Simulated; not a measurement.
# SiO2 (P3_121): W_Si, q = 0

Wanted: the geometry of W_Si at charge 0 in SiO2 (P3_121), and the states that it brings. We take a cell of 72 host atoms with 1 Si taken out and 1 W put in.

Method: plane-wave PAW DFT, r2SCAN; relaxation and single points of a defect supercell.

### Step 1. The structure

The cell holds 72 atoms: 23 Si, 48 O and 1 W. Its edges and angles: a = 9.842 Å, b = 9.842 Å, c = 10.833 Å, α = 90.0°, β = 90.0°, γ = 120.0°. It derives from SiO2 (space group P3_121). Nearest the centre at fractional (0.266, 0.266, 0.500): W10 at 0.00 Å, O9 at 1.61 Å, O14 at 1.61 Å, O16 at 1.62 Å, O4 at 1.62 Å, Si30 at 3.06 Å, Si38 at 3.06 Å, Si12 at 3.06 Å.

Screening for the image-charge correction: ε∞ = (2.49, 2.49, 2.52), ε0 = (4.64, 4.64, 4.86), computed on the host (DFPT, PBEsol, on the r2SCAN cell), and a cell off the functional's own equilibrium shifts the ionic part.

The cell's shortest repeat is 9.8 Å.

The run is spin-polarised, with the moment locked to 2 μB.

### Step 2. Geometry, r2SCAN

Each atom starts 0.05 Å or so off its site in a random direction: a symmetric start keeps its symmetry, and would miss off-centre moves and Jahn–Teller distortions. Forces are taken at one point at (¼, ¼, ¼). The moment is locked at 2 μB to get this spin state; other moments, where tried, are runs of their own.

Input file q0_M2.relax/input.yaml:

```yaml
crystal:
  lattice:
    - [9.84220413, 0.0, 0.0]
    - [-4.92110207, 8.52359881, 0.0]
    - [0.0, 0.0, 10.83306953]
  atoms:
    - { symbol: Si, position: [0.26551436, 0.26551436, 0.0] }
    - { symbol: Si, position: [0.0, 0.23448564, 0.33333333] }
    - { symbol: Si, position: [0.23448564, 0.0, 0.16666667] }
    - { symbol: O, position: [0.13451903, 0.2066065, 0.39229212] }
    - { symbol: O, position: [0.2933935, 0.42791253, 0.05895878] }
    - { symbol: O, position: [0.07208747, 0.36548097, 0.22562545] }
    - { symbol: O, position: [0.2066065, 0.13451903, 0.10770788] }
    - { symbol: O, position: [0.36548097, 0.07208747, 0.27437455] }
    - { symbol: O, position: [0.42791253, 0.2933935, 0.44104122] }
    - { symbol: W, position: [0.26551436, 0.26551436, 0.5], spin: 2.0 }
    - { symbol: Si, position: [0.0, 0.23448564, 0.83333333] }
    - { symbol: Si, position: [0.23448564, 0.0, 0.66666667] }
    - { symbol: O, position: [0.13451903, 0.2066065, 0.89229212] }
    - { symbol: O, position: [0.2933935, 0.42791253, 0.55895878] }
    - { symbol: O, position: [0.07208747, 0.36548097, 0.72562545] }
    - { symbol: O, position: [0.2066065, 0.13451903, 0.60770788] }
    - { symbol: O, position: [0.36548097, 0.07208747, 0.77437455] }
    - { symbol: O, position: [0.42791253, 0.2933935, 0.94104122] }
    - { symbol: Si, position: [0.26551436, 0.76551436, 0.0] }
    - { symbol: Si, position: [0.0, 0.73448564, 0.33333333] }
    - { symbol: Si, position: [0.23448564, 0.5, 0.16666667] }
    - { symbol: O, position: [0.13451903, 0.7066065, 0.39229212] }
    - { symbol: O, position: [0.2933935, 0.92791253, 0.05895878] }
    - { symbol: O, position: [0.07208747, 0.86548097, 0.22562545] }
    - { symbol: O, position: [0.2066065, 0.63451903, 0.10770788] }
    - { symbol: O, position: [0.36548097, 0.57208747, 0.27437455] }
    - { symbol: O, position: [0.42791253, 0.7933935, 0.44104122] }
    - { symbol: Si, position: [0.26551436, 0.76551436, 0.5] }
    - { symbol: Si, position: [0.0, 0.73448564, 0.83333333] }
    - { symbol: Si, position: [0.23448564, 0.5, 0.66666667] }
    - { symbol: O, position: [0.13451903, 0.7066065, 0.89229212] }
    - { symbol: O, position: [0.2933935, 0.92791253, 0.55895878] }
    - { symbol: O, position: [0.07208747, 0.86548097, 0.72562545] }
    - { symbol: O, position: [0.2066065, 0.63451903, 0.60770788] }
    - { symbol: O, position: [0.36548097, 0.57208747, 0.77437455] }
    - { symbol: O, position: [0.42791253, 0.7933935, 0.94104122] }
    - { symbol: Si, position: [0.76551436, 0.26551436, 0.0] }
    - { symbol: Si, position: [0.5, 0.23448564, 0.33333333] }
    - { symbol: Si, position: [0.73448564, 0.0, 0.16666667] }
    - { symbol: O, position: [0.63451903, 0.2066065, 0.39229212] }
    - { symbol: O, position: [0.7933935, 0.42791253, 0.05895878] }
    - { symbol: O, position: [0.57208747, 0.36548097, 0.22562545] }
    - { symbol: O, position: [0.7066065, 0.13451903, 0.10770788] }
    - { symbol: O, position: [0.86548097, 0.07208747, 0.27437455] }
    - { symbol: O, position: [0.92791253, 0.2933935, 0.44104122] }
    - { symbol: Si, position: [0.76551436, 0.26551436, 0.5] }
    - { symbol: Si, position: [0.5, 0.23448564, 0.83333333] }
    - { symbol: Si, position: [0.73448564, 0.0, 0.66666667] }
    - { symbol: O, position: [0.63451903, 0.2066065, 0.89229212] }
    - { symbol: O, position: [0.7933935, 0.42791253, 0.55895878] }
    - { symbol: O, position: [0.57208747, 0.36548097, 0.72562545] }
    - { symbol: O, position: [0.7066065, 0.13451903, 0.60770788] }
    - { symbol: O, position: [0.86548097, 0.07208747, 0.77437455] }
    - { symbol: O, position: [0.92791253, 0.2933935, 0.94104122] }
    - { symbol: Si, position: [0.76551436, 0.76551436, 0.0] }
    - { symbol: Si, position: [0.5, 0.73448564, 0.33333333] }
    - { symbol: Si, position: [0.73448564, 0.5, 0.16666667] }
    - { symbol: O, position: [0.63451903, 0.7066065, 0.39229212] }
    - { symbol: O, position: [0.7933935, 0.92791253, 0.05895878] }
    - { symbol: O, position: [0.57208747, 0.86548097, 0.22562545] }
    - { symbol: O, position: [0.7066065, 0.63451903, 0.10770788] }
    - { symbol: O, position: [0.86548097, 0.57208747, 0.27437455] }
    - { symbol: O, position: [0.92791253, 0.7933935, 0.44104122] }
    - { symbol: Si, position: [0.76551436, 0.76551436, 0.5] }
    - { symbol: Si, position: [0.5, 0.73448564, 0.83333333] }
    - { symbol: Si, position: [0.73448564, 0.5, 0.66666667] }
    - { symbol: O, position: [0.63451903, 0.7066065, 0.89229212] }
    - { symbol: O, position: [0.7933935, 0.92791253, 0.55895878] }
    - { symbol: O, position: [0.57208747, 0.86548097, 0.72562545] }
    - { symbol: O, position: [0.7066065, 0.63451903, 0.60770788] }
    - { symbol: O, position: [0.86548097, 0.57208747, 0.77437455] }
    - { symbol: O, position: [0.92791253, 0.7933935, 0.94104122] }
  host:
    repeats: [2, 2, 2]
    atoms:
      - { symbol: Si, position: [0.53102872, 0.53102872, 0.0] }
      - { symbol: Si, position: [0.0, 0.46897128, 0.66666667] }
      # ... 7 more atoms of the perfect host
basis:
  ecutwfc: 500
  xc_grid: 2
hamiltonian:
  xc: r2scan
  pseudopotentials: { kind: paw, paw: { folder: soft_1 } }
kpoints:
  mp_grid: { grid: [1, 1, 1], shift: [0.25, 0.25, 0.25] }
magnetization:
  spin_polarized: true
  initial_magnetization: 2
  spin_locking: { lock_magnetization: hard }
scf:
  occupations: { method: fixed }
  max_iter: 80
output:
  forces: true
  charged_corrections:
    epsilon: [2.49, 2.49, 2.52]
    static_epsilon: [4.64, 4.64, 4.86]
    defect_position: [0.265514, 0.265514, 0.5]
relax:
  f_tol: 0.02
  max_steps: 80
  random_displacement: { amplitude: 0.05, seed: 1857 }
checkpoint:
  write: "../q0_M2.relax.run"
  compress: false
  write_wavefunctions: true
  write_every: 100000
```

Launch:

```
$ dft run input.yaml --threads 4 --pin off --max-ram 15073MiB --backend cpu --events-out ev --progress --plain --runs-dir out
```

Numbers of over 12 decimals in the logs are rounded to 6 here.

What it wrote:

```text
[... repeated set-up lines and file paths are left out, and long positions are rounded to six places ...]
Warning: This run holds its total moment fixed (magnetization.spin_locking.lock_magnetization: hard) and mixes its density by anderson or broyden (scf.mixing.algorithm, typed or taken by auto). [...]
Engine: dft, aarch64-unknown-linux-gnu
Pseudopotentials: kind: paw
Pseudopotential: Si, paw, valence charge 4, recommended cutoff 500 eV (meta_gga), soft_1/Si.paw
Pseudopotential: O, paw, valence charge 6, recommended cutoff 500 eV (meta_gga), soft_1/O.paw
Pseudopotential: W, paw, valence charge 14, recommended cutoff 500 eV (meta_gga), soft_1/W.paw
Functional definition: r2SCAN
  parameter k0 = 0.174
  parameter k1 = 0.065
  parameter a1 = 4.9479
  exchange = r2scan_x(k0 = k0, k1 = k1, a1 = a1)
  correlation = r2scan_c
Crystal: 72 atoms, lattice volume = 908.797 Å³
Basis set: ecut = 500 eV, 23025 PW (Γ), exchange–correlation on 144×144×160 points (8 copies of the dense FFT grid, shifted against one another)
Bands: 270, of which v1, the nominal top of the filled ones, is band 197 counted from 1 (196 counted from 0)
Symmetry: 1 space group operations
k-points: 1
Non-local potential: Si, projectors of the file, l = 0: 2, l = 1: 2, l = 2: 1
Non-local potential: O, projectors of the file, l = 0: 2, l = 1: 2, l = 2: 1
Non-local potential: W, projectors of the file, l = 0: 3, l = 1: 2, l = 2: 2, l = 3: 1
PAW form: soft (Blöchl's): semilocal exchange-correlation on the pseudo side does not see the compensation charge
PAW frozen core: Si, regenerated for the run's functional (the file was generated under x = pbe(κ = 0.804, μ = 0.219515), c = pbe(β = 0.066725))
PAW frozen core: O, regenerated for the run's functional (the file was generated under x = pbe(κ = 0.804, μ = 0.219515), c = pbe(β = 0.066725))
PAW frozen core: W, regenerated for the run's functional (the file was generated under x = pbe(κ = 0.804, μ = 0.219515), c = pbe(β = 0.066725))
PAW one-centre angular grid: Si, 302 points (default); XC on 160 Gauss nodes
PAW one-centre angular grid: O, 302 points (default); XC on 160 Gauss nodes
PAW one-centre angular grid: W, 590 points (default); XC on 160 Gauss nodes
Initial density: superposition of atomic densities (chi_scale 0.1, normalization cell, long waves kept (reshape's long-wave potential 0.13 eV rms))
Starting moments: Σ|m| = 2 μB on 1 of 72 sites
Initial wavefunctions: pseudopotential atomic-orbital guess
Functional: x = r2scan, c = r2scan; τ floored in thin density (d = 2e-4 eV/Å³)
SCF iter   1: F=—  HF=-52495.762055 eV  |F-HF|=—  |Δ(HF+E_count)|=         —  Δρ=6.67e-2 (↑6.67e-2 ↓6.64e-2)  dr2=1.46e2  dr2_τ=4.40e0  dr2_m=6.33e-1  M=2.000 μB ∫|m|=2.033 μB  β_m=1.20  ethr=3.10e-3  ⟨swp⟩=5.0  Hψ=1775  notcnv=0  defer=135
preconditioner: auto → Resta (q_TF=auto, 2.374 Å⁻¹)  ε∞=2.9  [insulator: Δε(μ)=1.730 eV  Ē_g=15.081 eV  n_scr=212 (ndim 8)  ℏωp=21.0 eV  f_vac=0.004  ε∞_Penn≈2.9]
spin=Collinear: Resta preconditioning applied to the charge; magnetization (m = ρ↑ − ρ↓) channel mixes plain (no charge-response kernel on spin).
SCF iter   2: F=—  HF=-52467.873314 eV  |F-HF|=—  |Δ(HF+E_count)|=    2.79e1  Δρ=3.31e-2 (↑3.31e-2 ↓3.30e-2)  dr2=3.88e1  dr2_τ=4.31e-1  dr2_m=4.74e-3  M=2.000 μB ∫|m|=2.058 μB  β_m=1.20  ethr=3.10e-3  ⟨swp⟩=3.0  Hψ=976  notcnv=0  defer=138  κ⁻¹=1.0e0(r=1)
SCF iter   3: F=—  HF=-52464.748351 eV  |F-HF|=—  |Δ(HF+E_count)|=    3.12e0  Δρ=1.64e-2 (↑1.63e-2 ↓1.64e-2)  dr2=5.29e0  dr2_τ=8.76e-2  dr2_m=6.64e-3  M=2.000 μB ∫|m|=2.065 μB  β_m=1.20  ethr=3.10e-3  ⟨swp⟩=3.0  Hψ=1105  notcnv=0  defer=135  κ⁻¹=5.6e-2(r=2)
SCF iter   4: F=—  HF=-52465.335987 eV  |F-HF|=—  |Δ(HF+E_count)|=   5.88e-1  Δρ=1.06e-2 (↑1.06e-2 ↓1.05e-2)  dr2=1.67e0  dr2_τ=4.18e-2  dr2_m=1.09e-3  M=2.000 μB ∫|m|=2.067 μB  β_m=1.20  ethr=1.34e-3  ⟨swp⟩=3.0  Hψ=869  notcnv=0  defer=141  κ⁻¹=7.4e-3(r=3)
SCF iter   5: F=—  HF=-52465.601264 eV  |F-HF|=—  |Δ(HF+E_count)|=   2.65e-1  Δρ=1.63e-3 (↑1.63e-3 ↓1.57e-3)  dr2=1.10e-1  dr2_τ=1.62e-3  dr2_m=1.13e-3  M=2.000 μB ∫|m|=2.071 μB  β_m=1.20  ethr=4.23e-4  ⟨swp⟩=3.5  Hψ=881  notcnv=0  defer=142  κ⁻¹=4.6e-4(r=4)
SCF iter   6: F=—  HF=-52465.621531 eV  |F-HF|=—  |Δ(HF+E_count)|=   2.03e-2  Δρ=9.77e-4 (↑9.53e-4 ↓9.77e-4)  dr2=2.09e-2  dr2_τ=6.10e-4  dr2_m=5.01e-4  M=2.000 μB ∫|m|=2.065 μB  β_m=1.20  ethr=2.80e-5  ⟨swp⟩=3.5  Hψ=875  notcnv=0  defer=142  κ⁻¹=2.2e-4(r=5)
SCF iter   7: F=—  HF=-52465.628981 eV  |F-HF|=—  |Δ(HF+E_count)|=   7.45e-3  Δρ=5.66e-4 (↑5.66e-4 ↓5.51e-4)  dr2=7.42e-3  dr2_τ=1.77e-4  dr2_m=4.24e-5  M=2.000 μB ∫|m|=2.065 μB  β_m=1.20  ethr=5.30e-6  ⟨swp⟩=2.0  Hψ=799  notcnv=0  defer=142  κ⁻¹=1.8e-5(r=6)
SCF iter   8: F=—  HF=-52465.634256 eV  |F-HF|=—  |Δ(HF+E_count)|=   5.27e-3  Δρ=2.75e-4 (↑2.63e-4 ↓2.75e-4)  dr2=1.48e-3  dr2_τ=5.03e-5  dr2_m=6.76e-5  M=2.000 μB ∫|m|=2.064 μB  β_m=1.20  ethr=1.88e-6  ⟨swp⟩=2.0  Hψ=869  notcnv=0  defer=142  κ⁻¹=6.0e-6(r=7)
SCF iter   9: F=—  HF=-52465.635442 eV  |F-HF|=—  |Δ(HF+E_count)|=   1.19e-3  Δρ=9.97e-5 (↑9.97e-5 ↓8.64e-5)  dr2=2.17e-4  dr2_τ=5.41e-6  dr2_m=8.52e-6  M=2.000 μB ∫|m|=2.064 μB  β_m=1.20  ethr=3.76e-7  ⟨swp⟩=2.0  Hψ=800  notcnv=0  defer=142  κ⁻¹=2.1e-6(r=8)
SCF iter  10: F=—  HF=-52465.635536 eV  |F-HF|=—  |Δ(HF+E_count)|=   9.36e-5  Δρ=4.72e-5 (↑4.72e-5 ↓4.71e-5)  dr2=4.75e-5  dr2_τ=1.27e-6  dr2_m=1.66e-7  M=2.000 μB ∫|m|=2.064 μB  β_m=1.20  ethr=5.51e-8  ⟨swp⟩=2.0  Hψ=777  notcnv=0  defer=142  κ⁻¹=1.3e-6(r=8)
SCF iter  11: F=—  HF=-52465.635563 eV  |F-HF|=—  |Δ(HF+E_count)|=   2.70e-5  Δρ=2.60e-5 (↑2.60e-5 ↓2.59e-5)  dr2=1.36e-5  dr2_τ=4.69e-7  dr2_m=1.47e-7  M=2.000 μB ∫|m|=2.064 μB  β_m=1.20  ethr=1.20e-8  ⟨swp⟩=3.0  Hψ=798  notcnv=0  defer=142  κ⁻¹=2.6e-6(r=8)
SCF iter  12: F=-52465.635575 eV  HF=-52465.635573 eV  |F-HF|=2.04e-6  |Δ(HF+E_count)|=   1.05e-5  Δρ=8.75e-6 (↑8.75e-6 ↓8.39e-6)  dr2=1.72e-6  dr2_τ=4.42e-8  dr2_m=1.97e-8  M=2.000 μB ∫|m|=2.064 μB  ethr=2.54e-9  ⟨swp⟩=3.5  Hψ=1338  notcnv=0
SCF 1 converged in 12 iterations: F = -52465.635575 eV  dr2 = 1.72e-6
  greatest PAW one-centre occupation: 1.001 electrons in one spin orbital (limit 2), on the W atom at site 9 (counted from 0), in its partial waves of l = 1
relax step   1: F+E_penalty+E_count = -52465.63557532 eV  Δ(F+E_penalty+E_count) = +0.000e0 eV  max|allowed force component| = 1.443e1 eV/Å  Δτ_max = 0.0000 Å  (12 SCF iters, dr2 threshold 1.00e-5 eV, accepted)
[... the SCF cycles and remarks between the steps are left out from here to the last step ...]
relax step   2: F+E_penalty+E_count = -52473.87024435 eV  Δ(F+E_penalty+E_count) = -8.235e0 eV  max|allowed force component| = 2.997e0 eV/Å  Δτ_max = 0.1980 Å  (8 SCF iters, dr2 threshold 1.00e-4 eV, accepted)
relax step   3: F+E_penalty+E_count = -52475.51290362 eV  Δ(F+E_penalty+E_count) = -1.643e0 eV  max|allowed force component| = 5.014e-1 eV/Å  Δτ_max = 0.2000 Å  (8 SCF iters, dr2 threshold 1.00e-4 eV, accepted)
relax step   4: F+E_penalty+E_count = -52475.60809889 eV  Δ(F+E_penalty+E_count) = -9.520e-2 eV  max|allowed force component| = 2.819e-1 eV/Å  Δτ_max = 0.2000 Å  (8 SCF iters, dr2 threshold 1.57e-5 eV, accepted)
relax step   5: F+E_penalty+E_count = -52475.60338345 eV  Δ(F+E_penalty+E_count) = +4.715e-3 eV  max|allowed force component| = 2.300e-1 eV/Å  Δτ_max = 0.1317 Å  (8 SCF iters, dr2 threshold 4.97e-6 eV, rejected (line search))
relax step   6: F+E_penalty+E_count = -52475.63699282 eV  Δ(F+E_penalty+E_count) = -2.889e-2 eV  max|allowed force component| = 1.687e-1 eV/Å  Δτ_max = 0.0658 Å  (11 SCF iters, accepted)
relax step   7: F+E_penalty+E_count = -52475.64479403 eV  Δ(F+E_penalty+E_count) = -7.801e-3 eV  max|allowed force component| = 9.371e-2 eV/Å  Δτ_max = 0.0620 Å  (8 SCF iters, dr2 threshold 9.00e-6 eV, accepted)
relax step   8: F+E_penalty+E_count = -52475.64721649 eV  Δ(F+E_penalty+E_count) = -2.422e-3 eV  max|allowed force component| = 6.872e-2 eV/Å  Δτ_max = 0.0210 Å  (7 SCF iters, dr2 threshold 2.71e-6 eV, accepted)
relax step   9: F+E_penalty+E_count = -52475.64859069 eV  Δ(F+E_penalty+E_count) = -1.374e-3 eV  max|allowed force component| = 1.163e-2 eV/Å  Δτ_max = 0.0210 Å  (7 SCF iters, dr2 threshold 1.46e-6 eV, accepted)
iter 1 solved again at ethr=2.88e-10 eV; its pass at ethr=3.10e-3 eV (dr2=1.13e-6 eV) is discarded
SCF iter   1: F=—  HF=-52475.648589 eV  |F-HF|=—  |Δ(HF+E_count)|=         —  Δρ=7.41e-6 (↑7.41e-6 ↓7.06e-6)  dr2=1.13e-6  dr2_τ=3.30e-8  dr2_m=8.14e-9  M=2.000 μB ∫|m|=2.075 μB  β_m=1.20  ethr=2.88e-10  ⟨swp⟩=1.0  Hψ=1228  notcnv=0  defer=138
SCF iter   2: F=—  HF=-52475.648590 eV  |F-HF|=—  |Δ(HF+E_count)|=   6.75e-7  Δρ=5.32e-6 (↑5.32e-6 ↓5.27e-6)  dr2=6.63e-7  dr2_τ=1.59e-8  dr2_m=3.70e-10  M=2.000 μB ∫|m|=2.075 μB  β_m=1.20  ethr=2.88e-10  ⟨swp⟩=2.0  Hψ=404  notcnv=0  defer=138  κ⁻¹=1.0e0(r=1)
SCF iter   3: F=—  HF=-52475.648591 eV  |F-HF|=—  |Δ(HF+E_count)|=   9.07e-7  Δρ=1.84e-6 (↑1.84e-6 ↓1.81e-6)  dr2=1.15e-7  dr2_τ=2.00e-9  dr2_m=1.73e-9  M=2.000 μB ∫|m|=2.075 μB  β_m=1.20  ethr=1.68e-10  ⟨swp⟩=2.0  Hψ=794  notcnv=0  defer=138  κ⁻¹=4.2e-2(r=2)
SCF iter   4: F=-52475.648591 eV  HF=-52475.648591 eV  |F-HF|=9.05e-9  |Δ(HF+E_count)|=   1.42e-7  Δρ=8.06e-7 (↑7.62e-7 ↓8.06e-7)  dr2=1.92e-8  dr2_τ=2.54e-10  dr2_m=3.90e-10  M=2.000 μB ∫|m|=2.075 μB  ethr=2.54e-11  ⟨swp⟩=3.5  Hψ=1338  notcnv=0
SCF 10 converged in 4 iterations: F = -52475.648591 eV  dr2 = 1.92e-8
relax step  10: F+E_penalty+E_count = -52475.64859097 eV  Δ(F+E_penalty+E_count) = -2.805e-7 eV  max|allowed force component| = 1.155e-2 eV/Å  Δτ_max = 0.0000 Å  (4 SCF iters, accepted)
NSCF: frozen V_eff on 1 k-points
the band table was solved once a step of the walk had ended and its energy, with any forces and stress, was formed, with the checks that follow a solve (2883 applications of the Hamiltonian). They found nothing against the state; [...]
iter 1 solved again at ethr=4.87e-12 eV; its pass at ethr=3.10e-3 eV (dr2=1.92e-8 eV) is discarded
SCF iter   1: F=—  HF=-52475.648591 eV  |F-HF|=—  |Δ(HF+E_count)|=         —  Δρ=8.05e-7 (↑7.61e-7 ↓8.05e-7)  dr2=1.92e-8  dr2_τ=2.53e-10  dr2_m=3.90e-10  M=2.000 μB ∫|m|=2.075 μB  β_m=1.20  ethr=4.87e-12  ⟨swp⟩=1.0  Hψ=1502  notcnv=0
SCF iter   2: F=-52475.648591 eV  HF=-52475.648591 eV  |F-HF|=6.83e-9  |Δ(HF+E_count)|=   4.52e-9  Δρ=5.55e-7 (↑5.19e-7 ↓5.55e-7)  dr2=1.06e-8  dr2_τ=8.49e-11  dr2_m=3.01e-11  M=2.000 μB ∫|m|=2.075 μB  ethr=4.87e-12  ⟨swp⟩=2.5  Hψ=1044  notcnv=0
SCF 11 converged in 2 iterations: F = -52475.648591 eV  dr2 = 1.06e-8
NSCF: frozen V_eff on 1 k-points
the band table was solved once a step of the walk had ended and its energy, with any forces and stress, was formed, with the checks that follow a solve (1879 applications of the Hamiltonian). They found nothing against the state; [...]
SCF converged after 2 iterations
Stability not checked: this state was not tested for a lower state beside it, because the mixer in use, unlike msr1, does not test its closes by its own steps (another_mixer; see scf.mixing.algorithm and scf.lower_state_search)
Magnetization: 2.0000 μB (198.0000 up, 196.0000 down)
Absolute magnetization: 2.0795 μB (∫|ρ↑−ρ↓|, with the PAW one-centre terms)
Spin contamination: 0.0050 ħ² per cell (⟨S²⟩ above its minimum at these occupations)
Per-site moments (μB) at R_I (Å): [(1.2721481134851618e-5, 0.666037), (0.00235522, 0.660454), (-9.079926670398377e-6, 0.664120), [... 69 left out ...]
Free energy (F): -52475.648591 eV
Harris-Foulkes:  -52475.648591 eV  (|F-HF|=6.83e-9)
Internal energy: -52475.648591 eV  (E = F + TS)
E sigma→0 (E₀):  -52475.648591 eV
Fermi energy:    6.389332 (↑ 6.389332, ↓ 2.244746) eV
--- Per-component energies (eV) ---
  E_band       = -2163.215258
  E_kinetic    = 9773.494632
  E_local      = -24650.894928  (includes V_loc(G=0)·N_el)
  E_nonlocal   = 2947.694071
  E_hartree    = 9111.582561
  E_xc         = -4916.945485
  E_vxc        = -6420.713062  (∫ρ·V_xc dr)
  E_paw        = -28491.956099  (= ΣΔE_a)
  E_vpaw       = -2435.549050  (= ΣTr[D̂ρ^β])
  E_aug_tail   = 0.013522  (compensation charges beyond the density's cutoff)
  E_vtau       = 399.575680  (kinetic-family band-sum trace: ∫τ·v_τ [+ j·A + Jᵃ·Aᵃ] dr)
  E_ewald      = -16244.757577
  E_core_change = -3.879289  (= ΣΔE_core)
  E_smearing   = -0.000000  (= −TS)
  E_closure    = -0.000000  (closes the sum)
  Σ components = -52475.648591   (vs F -52475.648591, Δ=0.00e0)
--- Forces (eV/Å), atoms counted from 1 ---
  atom   1  Si     0.00303838     0.00414035     0.00064812
  atom   2  Si    -0.01156448     0.00042263    -0.00453119
  [... 1 atom left out ...]
  atom   4  O     -0.00030979     0.00100588     0.00414953
  [... 4 atoms left out ...]
  atom   9  O     -0.01102667    -0.00430867     0.00516229
  atom  10  W      0.00459217     0.00609269    -0.00781955
  [... 1 atom left out ...]
  atom  12  Si     0.00638057    -0.01026122     0.00457366
  [... 1 atom left out ...]
  atom  14  O      0.00018699    -0.00546680    -0.00131030
  [... 1 atom left out ...]
  atom  16  O      0.00197527    -0.00173751    -0.00154259
  [... 13 atoms left out ...]
  atom  30  Si    -0.00047290     0.00692015     0.00373375
  [... 1 atom left out ...]
  atom  32  O     -0.00728057     0.00045477     0.00437466
  [... 5 atoms left out ...]
  atom  38  Si     0.00352370     0.00220585    -0.00247301
  [... 34 atoms left out ...]
  max |Σ_I F_I| component: 7.57e-4 eV/Å
--- Band table (eV) ---
  k-point 0 ↑: bands = ["-71.4410", "-35.3774", "-35.3645", "-35.2195", [... 262 left out ...] "15.0674", "15.1136", "15.1800", "15.2286"]
  k-point 0 ↓: bands = ["-70.6262", "-34.3860", "-34.3253", "-33.7839", [... 262 left out ...] "15.0802", "15.1310", "15.2001", "15.2447"]
--- Relaxed structure (10 steps of the walk, 9 accepted, 0 SCFs on fresh bases) ---
  F+E_penalty+E_count = -52475.64859097 eV   max|allowed force component| = 1.155e-2 eV/Å
  atoms:
    - { symbol: Si, position: [0.269583, 0.269972, 0.000501] }
    - { symbol: Si, position: [-0.010592, 0.229294, 0.324800] }
    [... 1 atom left out ...]
    - { symbol: O, position: [0.120200, 0.186357, 0.369735] }
    [... 4 atoms left out ...]
    - { symbol: O, position: [0.469636, 0.334282, 0.432002] }
    - { symbol: W, position: [0.265247, 0.265528, 0.500583] }
    [... 1 atom left out ...]
    - { symbol: Si, position: [0.228903, -0.010271, 0.676263] }
    [... 1 atom left out ...]
    - { symbol: O, position: [0.333830, 0.469958, 0.568933] }
    [... 1 atom left out ...]
    - { symbol: O, position: [0.185956, 0.120562, 0.631461] }
    [... 13 atoms left out ...]
    - { symbol: Si, position: [0.242024, 0.513814, 0.671055] }
    [... 1 atom left out ...]
    - { symbol: O, position: [0.293898, 0.934816, 0.560105] }
    [... 5 atoms left out ...]
    - { symbol: Si, position: [0.513444, 0.242404, 0.329917] }
    [... 34 atoms left out ...]
```

The job ended after 6.9 min (4 threads of Arm Neoverse V1, shared host; peak memory 3.7 GiB).

[end of part 1 of 2]

[Logs are printed without paths, hosts, clocks, repeated set-up lines and the standing remarks that a program may print on its own settings, such as how far it seeks lower states.]

[Hosts, paths, dates, database ids (printed as entryN), source tags and the programs' standing remarks are cut or masked in the printed files.]

[A defect's name tells the site on which it was built; relaxed atoms can leave that site.]

[For some hosts the program warned that the k-mesh of the response run may be too coarse for force constants and the static dielectric constant; such warnings are not shown here.]
